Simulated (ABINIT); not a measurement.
# Quasiparticle gap of PbBrCl (P4/nmm) in ABINIT, part 3 of 3

Aim: the G0W0 gap of PbBrCl (P4/nmm) on LDA, step by step.

ABINIT 10.8.3; LDA and many-body steps on it, plane waves. Known limits of the many-body steps: not at the basis limit; no spin-orbit coupling; coarse k mesh.

So far. Step 3 (Bands along the symmetry lines): The gap is 2.894 eV, −0.053 eV from the run before at this level. Step 4 (Empty states on the mesh, 2×2×1 mesh, 177 bands): On this mesh the gap is 3.637 eV. The earlier step found 2.947 eV, so this mesh misses an edge.

### 5. Screening, 2×2×1 mesh, 161 bands, screening to 106.1 eV

The RPA dielectric matrix is built and inverted for each q.

This step: RPA screening on LDA, plane waves, norm-conserving pseudopotentials.

Contents of run.abi:

```
acell 3*1.0 Angstrom
rprim 
  4.703055000000 0.000000000000 0.000000000000
  0.000000000000 4.703055000000 0.000000000000
  0.000000000000 0.000000000000 7.902407000000
ntypat 3
znucl 82 35 17
natom 6
typat 1 1 2 2 3 3
xred 
  0.500000000000 0.000000000000 0.766938000000
  0.000000000000 0.500000000000 0.233062000000
  0.000000000000 0.500000000000 0.635174000000
  0.500000000000 0.000000000000 0.364826000000
  0.000000000000 0.000000000000 0.000000000000
  0.500000000000 0.500000000000 0.000000000000
pp_dirpath "pseudos"
pseudos "Pb.upf, Br.upf, Cl.upf"
ecut 34
ngkpt 2 2 1
nshiftk 1
shiftk 0 0 0
kptopt 1
chksymbreak 0
istwfk *1
occopt 1
irdwfk 1
optdriver 3
nband 161
ecuteps 3.9
inclvkb 2
awtr 1
symchi 1
indata_prefix "in"
outdata_prefix "out"
tmpdata_prefix "tmp"
```

The run is started by

```console
> OMP_NUM_THREADS=1 mpirun -n 4 abinit run.abi > log
```

Numbers of over 12 decimals in the logs are rounded to 6 here.

Log:

```text
.Version 10.8.3 of ABINIT. v10.8.2 released Aug 2026.

 Symmetries : space group P4/n m m (#129); Bravais tP (primitive tetrag.)
[... echo of the input left out ...]
== DATASET  1 ==================================================================
-   mpi_nproc: 4, omp_nthreads: 1 (-1 if OMP is not activated)

--- !DatasetInfo
iteration_state: {dtset: 1, }
dimensions: {natom: 6, nkpt: 3, mband: 161, nsppol: 1, nspinor: 1, nspden: 1, mpw: 11227, }
cutoff_energies: {ecut:  34.0, pawecutdg:  -1.0, }
electrons: {nelect:   9.20000000E+01, charge:   0.00000000E+00, occopt:   1.00000000E+00, tsmear:   1.00000000E-02, }

 SCREENING: Calculation of the susceptibility and dielectric matrices

 Based on a program developped by R.W. Godby, V. Olevano, G. Onida, and L. Reining.
 Incorporated in ABINIT by V. Olevano, G.-M. Rignanese, and M. Torrent.
.Using double precision arithmetic ; gwpc =  8

[... cell and pseudopotentials left out ...]
--------------------------------------------------------------------------------

 ==== K-mesh for the wavefunctions ====
 Number of points in the irreducible wedge :     3
[... list of points left out ...]
 Together with 16 symmetry operations and time-reversal symmetry
 yields     4 points in the full Brillouin Zone.

 ==== Q-mesh for the screening function ====
 Number of points in the irreducible wedge :     3
[... list of points left out ...]
 Together with 16 symmetry operations and time-reversal symmetry
 yields     4 points in the full Brillouin Zone.

 setmesh: FFT mesh size selected  =    32x   32x   54
          total number of points  =        55296

 vcoul_init : cutoff-mode = AUXILIARY_FUNCTION
 q-points for optical limit:   1
     1)      0.000010    0.000020    0.000030

- screening: taking advantage of time-reversal symmetry
- Maximum band index for partially occupied states nbvw = 46
- Remaining bands to be divided among processors   nbcw = 115
- Number of bands treated by each node ~28

 Number of electrons calculated from density =   92.0000; Expected =   92.0000
 average of density, n =  0.077996
 r_s =    1.4519
 omega_plasma =   26.9396 [eV]

 calculating chi0 at frequencies [eV] :
  1    0.000000E+00    0.000000E+00
  2    0.000000E+00    2.693962E+01

--------------------------------------------------------------------------------
  q-point number  1        q = ( 0.000000, 0.000000, 0.000000) [r.l.u.]
--------------------------------------------------------------------------------
[... chi0 elements left out ...]
 For q-point:  0.000010 0.000020 0.000030
  dielectric constant =   5.9135
  dielectric constant without local fields =   6.8124

  Average fulfillment of the sum rule on Im[epsilon] for q-point    1 :     49.03  [%]
[... wings left out ...]
  q-point number  2        q = ( 0.500000, 0.000000, 0.000000) [r.l.u.]
--------------------------------------------------------------------------------
[... chi0 elements left out ...]
  Average fulfillment of the sum rule on Im[epsilon] for q-point    2 :     52.30  [%]

 [... 1 further q-points ...]
```

The job ended after 57 s (4 MPI ranks of Arm Neoverse V1, shared host; peak memory 1.5 GiB; 3.8 min of CPU time).

This step gave:

```
ε∞ with local fields, on this mesh, along the program's q direction : 5.913
the same without local fields                                       : 6.812
plasma frequency                                                    : 26.94 eV
plane waves in the screening matrix                                 : 417
```

Local fields lower ε∞ by 13 %. On a Γ-centred mesh this coarse the value itself is usually too large, while a short band sum pulls it down.

### 6. Self-energy, 2×2×1 mesh, 161 bands, screening to 106.1 eV

The self-energy is evaluated for the states that the input lists, and the levels follow from it, in one-shot runs by the linearised quasiparticle equation.

This step: G0W0 on LDA, plane waves, norm-conserving pseudopotentials.

Edit run.abi of step 5 so:

```diff
@@ -27,8 +27,19 @@
 irdwfk 1
-optdriver 3
+optdriver 4
 nband 161
+gwcalctyp 0
+ecutsigx 34
+symsigma 1
+nkptgw 3
+kptgw 
+  0.5000000000 0.5000000000 0.0000000000
+  0.5000000000 0.0000000000 0.0000000000
+  0.0000000000 0.0000000000 0.0000000000
+bdgw 
+  45 48
+  45 48
+  44 49
 ecuteps 3.9
-inclvkb 2
-awtr 1
-symchi 1
+irdscr 1
+ppmodel 1
 indata_prefix "in"
```

Log:

```text
.Version 10.8.3 of ABINIT. v10.8.2 released Aug 2026.

 Symmetries : space group P4/n m m (#129); Bravais tP (primitive tetrag.)
[... echo of the input left out ...]
== DATASET  1 ==================================================================
-   mpi_nproc: 4, omp_nthreads: 1 (-1 if OMP is not activated)

--- !DatasetInfo
iteration_state: {dtset: 1, }
dimensions: {natom: 6, nkpt: 3, mband: 161, nsppol: 1, nspinor: 1, nspden: 1, mpw: 11227, }
cutoff_energies: {ecut:  34.0, pawecutdg:  -1.0, }
electrons: {nelect:   9.20000000E+01, charge:   0.00000000E+00, occopt:   1.00000000E+00, tsmear:   1.00000000E-02, }

 SIGMA: Calculation of the GW corrections

 Based on a program developped by R.W. Godby, V. Olevano, G. Onida, and L. Reining.
 Incorporated in ABINIT by V. Olevano, G.-M. Rignanese, and M. Torrent.
.Using double precision arithmetic ; gwpc =  8

[... cell and pseudopotentials left out ...]
--------------------------------------------------------------------------------

 ==== K-mesh for the wavefunctions ====
 Number of points in the irreducible wedge :     3
[... list of points left out ...]
 Together with 16 symmetry operations and time-reversal symmetry
 yields     4 points in the full Brillouin Zone.

 ==== Q-mesh for screening function ====
 Number of points in the irreducible wedge :     3
[... list of points left out ...]
 Together with 16 symmetry operations and time-reversal symmetry
 yields     4 points in the full Brillouin Zone.

 vcoul_init : cutoff-mode = AUXILIARY_FUNCTION
 q-points for optical limit:   1
     1)      0.000010    0.000020    0.000030
 setmesh: FFT mesh size selected  =    48x   48x   80
          total number of points  =       184320

 Number of electrons calculated from density =   92.0000; Expected =   92.0000
 average of density, n =  0.077996
 r_s =    1.4519
 omega_plasma =   26.9396 [eV]

 === KS Band Gaps ===
  >>>> For spin  1
   Minimum direct gap =   3.7480 [eV], located at k-point      :   0.5000  0.0000  0.0000
   Fundamental gap    =   3.6374 [eV], Top of valence bands at :   0.5000  0.5000  0.0000
                                       Bottom of conduction at :   0.5000  0.0000  0.0000
 SIGMA fundamental parameters:
 PLASMON POLE MODEL  1
 number of plane-waves for SigmaX                11227
 number of plane-waves for SigmaC and W            417
 number of plane-waves for wavefunctions         11227
 number of bands                                   161
 number of independent spin polarizations            1
 number of spinorial components                      1
 number of k-points in IBZ                           3
 number of q-points in IBZ                           3
 number of symmetry operations                      16
 number of k-points in BZ                            4
 number of q-points in BZ                            4
 number of frequencies for dSigma/dE                 9
 frequency step for dSigma/dE [eV]                0.25
 number of omega for Sigma on real axis              0
 max omega for Sigma on real axis  [eV]           0.00
 zcut for avoiding poles [eV]                     0.10

 EPSILON^-1 parameters (SCR file):
 dimension of the eps^-1 matrix on file            417
 dimension of the eps^-1 matrix used               417
 number of plane-waves for wavefunctions         11227
 number of bands                                   161
 number of q-points in IBZ                           3
 number of frequencies                               2
 number of real frequencies                          1
 number of imag frequencies                          1

 matrix elements of self-energy operator (all in [eV])

 Perturbative Calculation

--- !SelfEnergy_ee
iteration_state: {dtset: 1, }
kpoint     : [   0.500,    0.500,    0.000, ]
spin       : 1
KS_gap     :    4.315
QP_gap     :    6.150
Delta_QP_KS:    1.835
data: !SigmaeeData |
     Band     E0 <VxcDFT>   SigX SigC(E0)      Z dSigC/dE  Sig(E)    E-E0       E
       45   2.474 -15.003 -19.261   3.158   0.790  -0.266 -15.872  -0.869   1.605
       46   2.474 -15.003 -19.261   3.158   0.790  -0.266 -15.872  -0.869   1.605
       47   6.790 -12.424  -8.155  -3.087   0.816  -0.226 -11.459   0.965   7.755
       48   6.790 -12.424  -8.155  -3.087   0.816  -0.226 -11.459   0.965   7.755

--- !SelfEnergy_ee
iteration_state: {dtset: 1, }
kpoint     : [   0.500,    0.000,    0.000, ]
spin       : 1
KS_gap     :    3.748
QP_gap     :    5.418
Delta_QP_KS:    1.670
data: !SigmaeeData |
     Band     E0 <VxcDFT>   SigX SigC(E0)      Z dSigC/dE  Sig(E)    E-E0       E
       45   2.364 -14.808 -18.880   3.105   0.788  -0.270 -15.569  -0.761   1.603
       46   2.364 -14.808 -18.880   3.105   0.788  -0.270 -15.569  -0.761   1.603
       47   6.112 -11.641  -7.504  -3.023   0.817  -0.225 -10.732   0.909   7.021
       48   6.112 -11.641  -7.504  -3.023   0.817  -0.225 -10.732   0.909   7.021

--- !SelfEnergy_ee
iteration_state: {dtset: 1, }
kpoint     : [   0.000,    0.000,    0.000, ]
spin       : 1
KS_gap     :    4.347
QP_gap     :    6.138
Delta_QP_KS:    1.791
data: !SigmaeeData |
     Band     E0 <VxcDFT>   SigX SigC(E0)      Z dSigC/dE  Sig(E)    E-E0       E
       44   2.048 -14.201 -18.587   3.142   0.790  -0.266 -15.184  -0.983   1.065
       45   2.048 -14.201 -18.587   3.142   0.790  -0.266 -15.184  -0.983   1.065
       46   2.063 -14.126 -18.026   2.851   0.796  -0.256 -14.961  -0.835   1.228
       47   6.410 -11.912  -7.579  -3.166   0.819  -0.221 -10.957   0.955   7.366
       48   6.504 -12.003  -7.677  -3.066   0.816  -0.225 -10.975   1.029   7.532
       49   6.504 -12.003  -7.677  -3.066   0.816  -0.225 -10.975   1.029   7.532

 New Fermi energy :        1.599215E-01 Ha ,    4.351685E+00 eV

 === QP Band Gaps ===
  >>>> For spin  1
   Minimum direct gap =   5.4181 [eV], located at k-point      :   0.5000  0.0000  0.0000
   Fundamental gap    =   5.4160 [eV], Top of valence bands at :   0.5000  0.5000  0.0000
                                       Bottom of conduction at :   0.5000  0.0000  0.0000

== END DATASET(S) ==============================================================
================================================================================

 -outvars: echo values of variables after computation  --------
           etotal      0.0000000000E+00
            nband         161
             nkpt           3
          spgroup         129
 [... the other variables as echoed above ...]

 Calculation completed.
```

Run time: 22 s. Hardware: 4 MPI ranks; peak memory 1.1 GiB.

This step gave:

- G0W0 gap on the points computed: 5.416 eV
- starting gap on the mesh: 3.637 eV
- k of the valence top: 0.5, 0.5, 0
- k of the conduction bottom: 0.5, 0, 0
- Z at the valence top: 0.79
- Z at the conduction bottom: 0.817
- least direct G0W0 gap on the computed points: 5.418 eV

The gap on the mesh goes from 3.64 eV to 5.42 eV, a correction of +1.78 eV. The start differs from the 2.95 eV found before because the two sample other k points.

Limits: finite bands, cutoff and mesh; no spin-orbit coupling; coarse k mesh. v1 is the top filled band, c1 the lowest empty one. The levels before and after the correction (eV, zero at the valence-band top of each column):

```csv
,conduction bottom,valence top
Kohn-Sham,3.64,0.00
G0W0,5.42,0.00
```

```csv
,level,energy (eV)
Kohn-Sham,(0.5 0.5 0) v2-v1,0.000
Kohn-Sham,(0.5 0.5 0) c1-c2,4.315
Kohn-Sham,(0.5 0 0) v2-v1,-0.110
Kohn-Sham,(0.5 0 0) c1-c2,3.637
G0W0,(0.5 0.5 0) v2-v1,0.000
G0W0,(0.5 0.5 0) c1-c2,6.150
G0W0,(0.5 0 0) v2-v1,-0.002
G0W0,(0.5 0 0) c1-c2,5.416
```

### 7. Where the time went

Times are wall times on the hardware named with each run, good to a factor of about two.

```csv
step,time,share,memory (GiB)
ground state,2.6 min,27 %,0.56
bands along the symmetry lines,3.9 min,42 %,1.0
empty states on the mesh,96 s,17 %,0.41
screening,57 s,10 %,1.5
self-energy,22 s,4 %,1.1
```

### 8. Summary of results

```
LDA gap                              : 2.89 eV, indirect
G0W0 gap on the mesh                 : 5.42 eV
G0W0 gap over the zone (rigid shift) : 4.67 eV
GW settings                          : 2×2×1 mesh, 161 bands, screening to 106.1 eV, Godby-Needs plasmon pole
known limits                         : not at the basis limit; no spin-orbit coupling; coarse k mesh
```

**Reading.** G0W0 moves the gap on the mesh from 3.64 eV to 5.42 eV (+1.78 eV), with Z of 0.79 and 0.82 at the edges. The mesh misses the band edges by 0.74 eV in all; a rigid shift gives 4.67 eV for the zone. Local fields lower the RPA ε∞ on this mesh from 6.81 to 5.91; a Γ-centred mesh this coarse tends to raise both, most where the direct gap is narrow, while a short band sum lowers them. The dearest step here is «bands along the symmetry lines». Bands and cutoff are finite, so the gap is not at the basis limit. The miss can reach some tenths of an eV and take either sign; the mesh is an error of its own. A denser mesh or path gives a starting gap of 2.89 eV: the GW mesh misses a band edge, so its gaps are not the fundamental one. The 2×2×1 mesh is coarse for this cell, which bears on the long-range parts of exchange and screening. Where an edge is built on 6p states of lead, bismuth or thallium, scalar-relativistic gaps usually stand too wide, by a few tenths to over one eV. The many-body steps are scalar-relativistic: spin-orbit coupling is not in them.

[Paths, hosts, dates, memory and timing lines, banners, echoed tables and standing remarks are left out of the program output.]

[Logs are printed without paths, hosts, clocks, repeated set-up lines and the standing remarks that a program may print on its own settings, such as how far it seeks lower states.]

[Runs of the session that timed out or met a known fault of the program may be left out.]

[Hosts, paths, dates, database ids (printed as entryN), source tags and the programs' standing remarks are cut or masked in the printed files.]

[G0W0 gaps are taken among the corrected bands and points alone; a level outside them can change the order at an edge.]

[Where the unnamed code stands beside ABINIT at settings called matched, ABINIT's density can come from a denser mesh and the files from another edition; pairs whose starting gaps differed by over 0.03 eV were left out, so agreement reads better than it is.]
